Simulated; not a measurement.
**AcCl3: photoexcited carriers and the lattice**

What does a dense electron–hole plasma do to the lattice of AcCl3?

Main program and level: unnamed code; DFT LDA, scalar-relativistic, plane waves, PAW.

The database entry behind the starting cell is an old determination (1948), so it need not match the best structure at ambient conditions.

## 1. Starting point

Symmetry: P6_3/m, No. 176, hexagonal system. Conventional cell: a = 7.630 Å, b = 7.630 Å, c = 4.560 Å, α = 90.00°, β = 90.00°, γ = 120.00°. Ac has 9 Cl at 3.03 to 3.09 Å nearest. Cl has 3 Ac at 3.03 to 3.09 Å nearest. Farther neighbours and most contacts between anions are not listed.

## 2. The cell as tabulated

The cell keeps its given size, so that the results do not carry the functional's error in volume. The ions relax in it.

Input file input.yaml:

```yaml
crystal:
  lattice:
    - [7.63, 0.0, 0.0]
    - [-3.815, 6.607774, 0.0]
    - [0.0, 0.0, 4.56]
  atoms:
    - { symbol: Ac, position: [0.333333, 0.666667, 0.25] }
    - { symbol: Ac, position: [0.666667, 0.333333, 0.75] }
    - { symbol: Cl, position: [0.375, 0.292, 0.25] }
    - { symbol: Cl, position: [0.083, 0.375, 0.75] }
    - { symbol: Cl, position: [0.708, 0.083, 0.25] }
    - { symbol: Cl, position: [0.625, 0.708, 0.75] }
    - { symbol: Cl, position: [0.917, 0.625, 0.25] }
    - { symbol: Cl, position: [0.292, 0.917, 0.75] }
kpoints:
  mp_grid: { grid: [6, 6, 6] }
hamiltonian:
  xc: lda
scf:
  occupations: { method: gaussian, width: 0.02 }
output:
  forces: true
  stress: true
  eigenvalues: true
  populations: true
relax:
  adjacent_minimum: "off"
  f_tol: 0.001
  max_steps: 60
```

Launch:

```console
$ dft run input.yaml --threads 4 --pin off --max-ram 9216MiB --backend cpu --events-out ev --progress --plain --runs-dir out
```

Numbers of over 12 decimals in the logs are rounded to 6 here.

The program printed:

```text
Warning: the atoms were moved onto the symmetric positions of the space group found under crystal.symmetry.tolerance 1.0e-5 (fractional; no operation is sought that the atoms, as they stand in a round, miss by more than twice it, and no atom is moved by as much as it), and the run uses the moved positions. Before a round's move an operation carried an atom to 7.63e-6 Å from where it should land, the largest such dist [...]
Warning: output.stress: scf.convergence.dr2_threshold = 1e-9 eV (the default of a walk held to its f_tol) is looser than the 8e-10 eV advised for a printed stress (1e-10 eV for each atom of the cell: 8). What an SCF threshold leaves in a stress goes as its square root, and in the free energy as the threshold itself, and one threshold admits the most on a small cell: [figures from the program's tests cut] Every solve  [...]
Ac: projections on atomic orbitals take those of the free atom [Xe 4f14] 5d10 5f0 6s2 6p6 6d1 7s2, of charge +0.00 (hamiltonian.pseudopotentials.projection_atoms); the dataset's partial waves leave at most 8.6e-6 of an orbital's norm unspanned inside its sphere
Engine: dft, aarch64-unknown-linux-gnu
Pseudopotentials: kind: paw
Pseudopotential: Ac, paw, valence charge 21, recommended cutoff 590 eV (normal), Ac.paw
Pseudopotential: Cl, paw, valence charge 7, recommended cutoff 420 eV (normal), Cl.paw
Functional definition: SPW92
  exchange = slater_x
  correlation = pw_c
Crystal: 8 atoms, lattice volume = 229.903 Å³
Basis set: ecut = 590 eV, 7471 PW (Γ)
Bands: 51, of which v1, the nominal top of the filled ones, is band 42 counted from 1 (41 counted from 0)
Symmetry: 12 space group operations
Space group: P63/m (ITA 176), of the structure as read, at distance tolerance 6.1e-5 Å
k-points: 32 of 216
Non-local potential: Ac, projectors of the file, l = 0: 3, l = 1: 3, l = 2: 3, l = 3: 3
Non-local potential: Cl, projectors of the file, l = 0: 2, l = 1: 2, l = 2: 2
PAW form: soft (Blöchl's): semilocal exchange-correlation on the pseudo side does not see the compensation charge
PAW frozen core: Ac, regenerated for the run's functional, and the local potential with it (the file was generated under x = pbe(κ = 0.804, μ = 0.219515), c = pbe(β = 0.066725))
PAW frozen core: Cl, regenerated for the run's functional, and the local potential with it (the file was generated under x = pbe(κ = 0.804, μ = 0.219515), c = pbe(β = 0.066725))
PAW one-centre angular grid: Ac, 590 points (default); XC on 64 Gauss nodes
PAW one-centre angular grid: Cl, 110 points (default); XC on 64 Gauss nodes
Initial density: superposition of atomic densities (chi_scale 0.1, normalization cell, long waves kept (reshape's long-wave potential 0.08 eV rms))
Initial wavefunctions: pseudopotential atomic-orbital guess
Functional: x = slater, c = lda
SCF iter   1: F=—  HF=-37646.045344 eV  |F-HF|=—  |Δ(HF+E_count)|=         —  Δρ=7.53e-2  dr2=3.75e1  ethr=3.10e-3  ⟨swp⟩=18.5  Hψ=11869  notcnv=0
preconditioner: auto → Resta (q_TF=auto, 2.307 Å⁻¹)  ε∞=5.2  [insulator: Δε(μ)=2.067 eV  Ē_g=9.297 eV  σ=0.020 eV  W_gap=1.00  n_scr=44 (ndim 8)  ℏωp=19.0 eV  f_vac=0.073  D(μ)=0.00/eV (n_scr^D=0)  ε∞_Penn≈5.2]
SCF iter   2: F=—  HF=-37637.641762 eV  |F-HF|=—  |Δ(HF+E_count)|=    8.40e0  Δρ=1.89e-2  dr2=2.28e0  ethr=3.10e-3  ⟨swp⟩=9.2  Hψ=5938  notcnv=0  defer=126
SCF iter   3: F=—  HF=-37636.924285 eV  |F-HF|=—  |Δ(HF+E_count)|=   7.17e-1  Δρ=9.00e-3  dr2=4.98e-1  ethr=2.72e-3  ⟨swp⟩=6.9  Hψ=3104  notcnv=0  defer=119
SCF iter   4: F=—  HF=-37636.734085 eV  |F-HF|=—  |Δ(HF+E_count)|=   1.90e-1  Δρ=2.02e-3  dr2=1.78e-2  ethr=5.93e-4  ⟨swp⟩=7.4  Hψ=3788  notcnv=0  defer=132
SCF iter   5: F=—  HF=-37636.734470 eV  |F-HF|=—  |Δ(HF+E_count)|=   3.85e-4  Δρ=5.80e-4  dr2=1.65e-3  ethr=2.12e-5  ⟨swp⟩=6.2  Hψ=3132  notcnv=0  defer=138
SCF iter   6: F=—  HF=-37636.735182 eV  |F-HF|=—  |Δ(HF+E_count)|=   7.12e-4  Δρ=1.64e-4  dr2=1.78e-4  ethr=1.97e-6  ⟨swp⟩=3.5  Hψ=2406  notcnv=0  defer=119
SCF iter   7: F=—  HF=-37636.735296 eV  |F-HF|=—  |Δ(HF+E_count)|=   1.14e-4  Δρ=5.43e-5  dr2=1.02e-5  ethr=2.12e-7  ⟨swp⟩=2.5  Hψ=2295  notcnv=0  defer=114
SCF iter   8: F=—  HF=-37636.735407 eV  |F-HF|=—  |Δ(HF+E_count)|=   1.11e-4  Δρ=1.84e-5  dr2=1.14e-6  ethr=1.21e-8  ⟨swp⟩=2.2  Hψ=2585  notcnv=0  defer=111
SCF iter   9: F=-37636.735407 eV  HF=-37636.735407 eV  |F-HF|=2.90e-8  |Δ(HF+E_count)|=   6.10e-8  Δρ=3.74e-6  dr2=7.90e-8  ethr=1.19e-10  ⟨swp⟩=23.9  Hψ=13791  notcnv=0
SCF 1 converged in 9 iterations: F = -37636.735407 eV  dr2 = 7.90e-8
  greatest PAW one-centre occupation: 0.994 electrons in one spin orbital (limit 2), on the Ac atom at site 1 (counted from 0), in its partial waves of l = 2
relax step   1: F+E_penalty+E_count = -37636.73540663 eV  Δ(F+E_penalty+E_count) = +0.000e0 eV  max|allowed force component| = 5.186e-1 eV/Å  Δτ_max = 0.0000 Å  (9 SCF iters, dr2 threshold 1.00e-7 eV, accepted)
Initial density: handed on by an earlier stage of this run
Initial wavefunctions: those handed on with the density
iter 1 solved again at ethr=1.44e-4 eV; its pass at ethr=3.10e-3 eV (dr2=1.21e-1 eV) is discarded
SCF iter   1: F=—  HF=-37637.001109 eV  |F-HF|=—  |Δ(HF+E_count)|=         —  Δρ=6.56e-3  dr2=1.18e-1  ethr=1.44e-4  ⟨swp⟩=2.8  Hψ=5921  notcnv=0  defer=60
preconditioner: auto → Resta (q_TF=auto, 2.307 Å⁻¹)  ε∞=3.4  [insulator: Δε(μ)=4.931 eV  Ē_g=12.129 eV  σ=0.020 eV  W_gap=1.00  n_scr=44 (ndim 8)  ℏωp=19.0 eV  f_vac=0.131  D(μ)=0.00/eV (n_scr^D=0)  ε∞_Penn≈3.4]
SCF iter   2: F=—  HF=-37636.969447 eV  |F-HF|=—  |Δ(HF+E_count)|=   3.17e-2  Δρ=3.01e-3  dr2=2.07e-2  ethr=1.41e-4  ⟨swp⟩=2.3  Hψ=2368  notcnv=0  defer=60
SCF iter   3: F=—  HF=-37636.963690 eV  |F-HF|=—  |Δ(HF+E_count)|=   5.76e-3  Δρ=6.64e-4  dr2=1.12e-3  ethr=2.46e-5  ⟨swp⟩=3.8  Hψ=2675  notcnv=0  defer=60
SCF iter   4: F=—  HF=-37636.963655 eV  |F-HF|=—  |Δ(HF+E_count)|=   3.53e-5  Δρ=1.06e-4  dr2=6.10e-5  ethr=1.33e-6  ⟨swp⟩=2.6  Hψ=2628  notcnv=0  defer=60
SCF iter   5: F=-37636.963686 eV  HF=-37636.963683 eV  |F-HF|=3.54e-6  |Δ(HF+E_count)|=   2.79e-5  Δρ=3.41e-5  dr2=5.07e-6  ethr=2.00e-8  ⟨swp⟩=18.7  Hψ=8922  notcnv=0
SCF 2 converged in 5 iterations: F = -37636.963686 eV  dr2 = 5.07e-6
relax step   2: F+E_penalty+E_count = -37636.96368606 eV  Δ(F+E_penalty+E_count) = -2.283e-1 eV  max|allowed force component| = 9.136e-2 eV/Å  Δτ_max = 0.1692 Å  (5 SCF iters, dr2 threshold 1.68e-5 eV, accepted)
SCF iter   1: F=—  HF=-37636.970370 eV  |F-HF|=—  |Δ(HF+E_count)|=         —  Δρ=9.06e-4  dr2=2.14e-3  ethr=2.68e-5  ⟨swp⟩=5.0  Hψ=3919  notcnv=0  defer=62
preconditioner: auto → Resta (q_TF=auto, 2.307 Å⁻¹)  ε∞=3.4  [insulator: Δε(μ)=4.936 eV  Ē_g=12.144 eV  σ=0.020 eV  W_gap=1.00  n_scr=44 (ndim 8)  ℏωp=19.0 eV  f_vac=0.127  D(μ)=0.00/eV (n_scr^D=0)  ε∞_Penn≈3.4]
SCF iter   2: F=—  HF=-37636.969853 eV  |F-HF|=—  |Δ(HF+E_count)|=   5.17e-4  Δρ=4.20e-4  dr2=3.39e-4  ethr=2.54e-6  ⟨swp⟩=2.0  Hψ=2462  notcnv=0  defer=62
SCF iter   3: F=—  HF=-37636.969881 eV  |F-HF|=—  |Δ(HF+E_count)|=   2.78e-5  Δρ=9.92e-5  dr2=1.76e-5  ethr=4.03e-7  ⟨swp⟩=2.0  Hψ=2146  notcnv=0  defer=62
SCF iter   4: F=—  HF=-37636.969878 eV  |F-HF|=—  |Δ(HF+E_count)|=   2.63e-6  Δρ=1.34e-5  dr2=6.17e-7  ethr=2.10e-8  ⟨swp⟩=2.8  Hψ=2567  notcnv=0  defer=62
SCF iter   5: F=-37636.969878 eV  HF=-37636.969878 eV  |F-HF|=7.14e-9  |Δ(HF+E_count)|=   2.58e-8  Δρ=4.58e-6  dr2=1.15e-7  ethr=6.21e-10  ⟨swp⟩=16.2  Hψ=8090  notcnv=0
SCF 3 converged in 5 iterations: F = -37636.969878 eV  dr2 = 1.15e-7
relax step   3: F+E_penalty+E_count = -37636.96987840 eV  Δ(F+E_penalty+E_count) = -6.192e-3 eV  max|allowed force component| = 4.286e-3 eV/Å  Δτ_max = 0.0233 Å  (5 SCF iters, dr2 threshold 5.22e-7 eV, accepted)
[...]
relax step   4: F+E_penalty+E_count = -37636.96987842 eV  Δ(F+E_penalty+E_count) = -2.536e-8 eV  max|allowed force component| = 4.291e-3 eV/Å  Δτ_max = 0.0000 Å  (4 SCF iters, accepted)
SCF iter   1: F=—  HF=-37636.969775 eV  |F-HF|=—  |Δ(HF+E_count)|=         —  Δρ=3.41e-5  dr2=1.56e-6  ethr=4.07e-8  ⟨swp⟩=2.0  Hψ=3113  notcnv=0  defer=2
SCF iter   2: F=—  HF=-37636.969890 eV  |F-HF|=—  |Δ(HF+E_count)|=   1.15e-4  Δρ=1.91e-5  dr2=5.36e-7  ethr=1.86e-9  ⟨swp⟩=1.0  Hψ=1888  notcnv=0  defer=2
SCF iter   3: F=—  HF=-37636.969890 eV  |F-HF|=—  |Δ(HF+E_count)|=   9.77e-8  Δρ=1.53e-6  dr2=3.53e-9  ethr=6.38e-10  ⟨swp⟩=2.6  Hψ=2594  notcnv=0  defer=2
SCF iter   4: F=-37636.969890 eV  HF=-37636.969890 eV  |F-HF|=3.64e-11  |Δ(HF+E_count)|=  3.86e-10  Δρ=3.77e-7  dr2=3.80e-10  ethr=1.37e-12  ⟨swp⟩=11.2  Hψ=8286  notcnv=0
SCF 5 converged in 4 iterations: F = -37636.969890 eV  dr2 = 3.80e-10
relax step   5: F+E_penalty+E_count = -37636.96989037 eV  Δ(F+E_penalty+E_count) = -1.195e-5 eV  max|allowed force component| = 4.579e-5 eV/Å  Δτ_max = 0.0009 Å  (4 SCF iters, accepted)
SCF converged after 4 iterations
Free energy (F): -37636.969890 eV
Harris-Foulkes:  -37636.969890 eV  (|F-HF|=3.64e-11)
Internal energy: -37636.969890 eV  (E = F + TS)
E sigma→0 (E₀):  -37636.969890 eV
Fermi energy:    6.950965 eV
--- Per-component energies (eV) ---
  E_band       = -1549.950169
  E_kinetic    = 1762.649860
  E_local      = -10072.443372  (includes V_loc(G=0)·N_el)
  E_nonlocal   = 1457.465055
  E_hartree    = 3676.130076
  E_xc         = -1864.309974
  E_vxc        = -1181.986276  (∫ρ·V_xc dr)
  E_paw        = -26345.755809  (= ΣΔE_a)
  E_vpaw       = -867.897438  (= ΣTr[D̂ρ^β])
  E_aug_tail   = 0.001636  (compensation charges beyond the density's cutoff)
  E_ewald      = -6252.569506
  E_core_change = 1.862145  (= ΣΔE_core)
  E_smearing   = -0.000000  (= −TS)
  E_closure    = -0.000000  (closes the sum)
  Σ components = -37636.969890   (vs F -37636.969890, Δ=0.00e0)
--- Forces (eV/Å), atoms counted from 1 ---
  atom   1  Ac     0.00000000     0.00000000     0.00000000
  atom   2  Ac    -0.00000000    -0.00000000    -0.00000000
  atom   3  Cl     0.00003551     0.00003007     0.00000000
  atom   4  Cl    -0.00000829     0.00004579     0.00000000
  atom   5  Cl    -0.00004380     0.00001571     0.00000000
  atom   6  Cl    -0.00003551    -0.00003007     0.00000000
  atom   7  Cl     0.00000829    -0.00004579     0.00000000
  atom   8  Cl     0.00004380    -0.00001571    -0.00000000
  max |Σ_I F_I| component: 3.04e-18 eV/Å
--- Stress (GPa, compression-positive) ---
       -1.656315      -0.000000      -0.000000
        0.000000      -1.656315      -0.000000
       -0.000000      -0.000000      -2.382631
  P = ⅓ Tr σ = -1.8984 GPa (-18.984 kbar)
--- Band table (eV; the first three rows and the last of 32) ---
  k-point 0: bands = [... 38 lower, 4.0303, 4.3806, 4.4084, 4.4084, 9.4176, 10.0103, 10.0103, 10.1044, ... 5 higher]
  k-point 1: bands = [... 38 lower, 3.9893, 3.9936, 4.2845, 4.2845, 9.5744, 9.9660, 9.9660, 10.5537, ... 5 higher]
  k-point 2: bands = [... 38 lower, 3.8531, 3.8531, 4.1460, 4.1460, 9.9822, 10.1638, 10.1638, 10.6901, ... 5 higher]
  k-point 31: bands = [... 38 lower, 3.9653, 3.9653, 4.1893, 4.1893, 10.7111, 10.7111, 10.7854, 10.7854, ... 5 higher]
--- Relaxed structure (5 steps of the walk, 5 accepted, 0 SCFs on fresh bases) ---
  F+E_penalty+E_count = -37636.96989037 eV   max|allowed force component| = 4.579e-5 eV/Å
  atoms:
    - { symbol: Ac, position: [0.333333, 0.666667, 0.25] }
    - { symbol: Ac, position: [0.666667, 0.333333, 0.75] }
    - { symbol: Cl, position: [0.395624, 0.309279, 0.25] }
    - { symbol: Cl, position: [0.086345, 0.395624, 0.75] }
    - { symbol: Cl, position: [0.690721, 0.086345, 0.25] }
    - { symbol: Cl, position: [0.604376, 0.690721, 0.75] }
    - { symbol: Cl, position: [0.913655, 0.604376, 0.25] }
    - { symbol: Cl, position: [0.309279, 0.913655, 0.75] }
--- Löwdin populations: 8 sites ---
  site symbol       q [e]
     0     Ac     20.6022
     1     Ac     20.6022
     2     Cl      7.1089
     3     Cl      7.1089
     4     Cl      7.1089
     5     Cl      7.1089
     6     Cl      7.1089
     7     Cl      7.1089
  spilling = 0.001691 (of n_electrons = 84.000000)
```

The job ended after 66 s (4 threads of Arm Neoverse V1, shared host; peak memory 1.3 GiB).

The steps of the relaxation:

| step | energy less that of the first step (eV) | largest force component (eV/Å) |
| --- | --- | --- |
| 1 | 0.0000 | 0.5186 |
| 2 | -0.2283 | 0.0914 |
| 3 | -0.2345 | 0.0043 |
| 4 | -0.2345 | 0.0043 |
| 5 | -0.2345 | 0.0000 |

The run keeps the 12 symmetry operations that it works with, so distortions that break them were not tested.

The atoms that moved most (Å):

| atom | dx | dy | dz | length |
| --- | --- | --- | --- | --- |
| Cl7 | 0.053 | -0.136 | 0.000 | 0.146 |
| Cl6 | -0.091 | -0.114 | 0.000 | 0.146 |
| Cl4 | -0.053 | 0.136 | 0.000 | 0.146 |
| Cl3 | 0.091 | 0.114 | 0.000 | 0.146 |
| Cl8 | 0.145 | -0.022 | 0.000 | 0.146 |
| Cl5 | -0.145 | 0.022 | 0.000 | 0.146 |

Numbers from this step:

```
free energy                         : -37636.9699 eV
pressure                            : -1.898 GPa
energy per atom                     : -4704.6212 eV
volume per atom                     : 28.74 Å³/atom
VBM k                               : 0, -0.5, 0
CBM k                               : 0, 0, 0
gap on the ground-state mesh        : 4.933 eV
direct gap on the ground-state mesh : 5.009 eV
```

The relaxation ends 29 meV an atom lower, with a largest force component of 4.6e-5 eV/Å.

## 3. Ground state, excited electrons 0 e/cell

A single point: the atoms stay put, and the electrons are solved self-consistently.

Input file input.yaml:

```yaml
crystal:
  lattice:
    - [7.6300000976, 0.0, 0.0]
    - [-3.8150000488, 6.6077739154, 0.0]
    - [0.0, 0.0, 4.56]
  atoms:
    - { symbol: Ac, position: [0.3333333333, 0.6666666667, 0.25] }
    - { symbol: Ac, position: [0.6666666667, 0.3333333333, 0.75] }
    - { symbol: Cl, position: [0.395623628, 0.3092786032, 0.25] }
    - { symbol: Cl, position: [0.0863450248, 0.395623628, 0.75] }
    - { symbol: Cl, position: [0.6907213968, 0.0863450248, 0.25] }
    - { symbol: Cl, position: [0.604376372, 0.6907213968, 0.75] }
    - { symbol: Cl, position: [0.9136549752, 0.604376372, 0.25] }
    - { symbol: Cl, position: [0.3092786032, 0.9136549752, 0.75] }
kpoints:
  mp_grid: { grid: [6, 6, 8] }
hamiltonian:
  xc: lda
scf:
  occupations: { method: fermi_dirac, width: 0.026 }
  n_extra_bands: 14
output:
  forces: true
  stress: true
  eigenvalues: true
  populations: true
```

The program printed:

```text
[...]
Crystal: 8 atoms, lattice volume = 229.903 Å³
Basis set: ecut = 590 eV, 7471 PW (Γ)
Bands: 56, of which v1, the nominal top of the filled ones, is band 42 counted from 1 (41 counted from 0)
Symmetry: 12 space group operations
[...]
k-points: 40 of 288
[...]
SCF iter   1: F=—  HF=-37645.718556 eV  |F-HF|=—  |Δ(HF+E_count)|=         —  Δρ=7.17e-2  dr2=3.21e1  ethr=3.10e-3  ⟨swp⟩=17.2  Hψ=17270  notcnv=0
[...]
SCF iter   9: F=-37636.969891 eV  HF=-37636.969891 eV  |F-HF|=4.29e-9  |Δ(HF+E_count)|=   1.57e-7  Δρ=2.79e-6  dr2=1.63e-8  ethr=1.19e-10  ⟨swp⟩=27.2  Hψ=18599  notcnv=0
SCF 1 converged in 9 iterations: F = -37636.969891 eV  dr2 = 1.63e-8
[...]
SCF converged after 9 iterations
Free energy (F): -37636.969891 eV
[...]
Internal energy: -37636.969891 eV  (E = F + TS)
E sigma→0 (E₀):  -37636.969891 eV
Fermi energy:    6.976185 eV
[...]
--- Forces (eV/Å), atoms counted from 1 ---
  atom   1  Ac     0.00000000    -0.00000000     0.00000000
  atom   2  Ac     0.00000000     0.00000000    -0.00000000
  atom   3  Cl     0.00003164     0.00003610    -0.00000000
  atom   4  Cl    -0.00001545     0.00004545     0.00000000
  atom   5  Cl    -0.00004709     0.00000935     0.00000000
  atom   6  Cl    -0.00003164    -0.00003610     0.00000000
  atom   7  Cl     0.00001545    -0.00004545    -0.00000000
  atom   8  Cl     0.00004709    -0.00000935    -0.00000000
  max |Σ_I F_I| component: 2.17e-18 eV/Å
--- Stress (GPa, compression-positive) ---
       -1.656463       0.000001       0.000000
       -0.000001      -1.656463       0.000000
        0.000000       0.000000      -2.382683
  P = ⅓ Tr σ = -1.8985 GPa (-18.985 kbar)
--- Band table (eV; the first three rows and the last of 40) ---
  k-point 0: bands = [... 38 lower, 4.0303, 4.3805, 4.4084, 4.4084, 9.4176, 10.0103, 10.0103, 10.1044, ... 10 higher]
  k-point 1: bands = [... 38 lower, 4.0081, 4.1477, 4.3338, 4.3338, 9.5089, 9.9734, 9.9734, 10.4105, ... 10 higher]
  k-point 2: bands = [... 38 lower, 3.7546, 3.9302, 4.1884, 4.1884, 9.7473, 10.0093, 10.0093, 10.6694, ... 10 higher]
  k-point 39: bands = [... 38 lower, 3.9653, 3.9653, 4.1893, 4.1893, 10.7110, 10.7110, 10.7854, 10.7854, ... 10 higher]
--- Löwdin populations: 8 sites ---
  site symbol       q [e]
     0     Ac     20.6022
     1     Ac     20.6022
     2     Cl      7.1089
     3     Cl      7.1089
     4     Cl      7.1089
     5     Cl      7.1089
     6     Cl      7.1089
     7     Cl      7.1089
  spilling = 0.001691 (of n_electrons = 84.000000)
```

Wall time 26 s (4 threads); peak memory 1.4 GiB.

At this level the gap is 4.93 eV on the k-mesh of the self-consistent run, which can miss the band edges.

[end of part 1 of 2]

[Launcher and loader lines and one remark on files are left out of these logs.]

[Logs are printed without paths, hosts, clocks, repeated set-up lines and the standing remarks that a program may print on its own settings, such as how far it seeks lower states.]

[Hosts, paths, dates, database ids (printed as entryN), source tags and the programs' standing remarks are cut or masked in the printed files.]
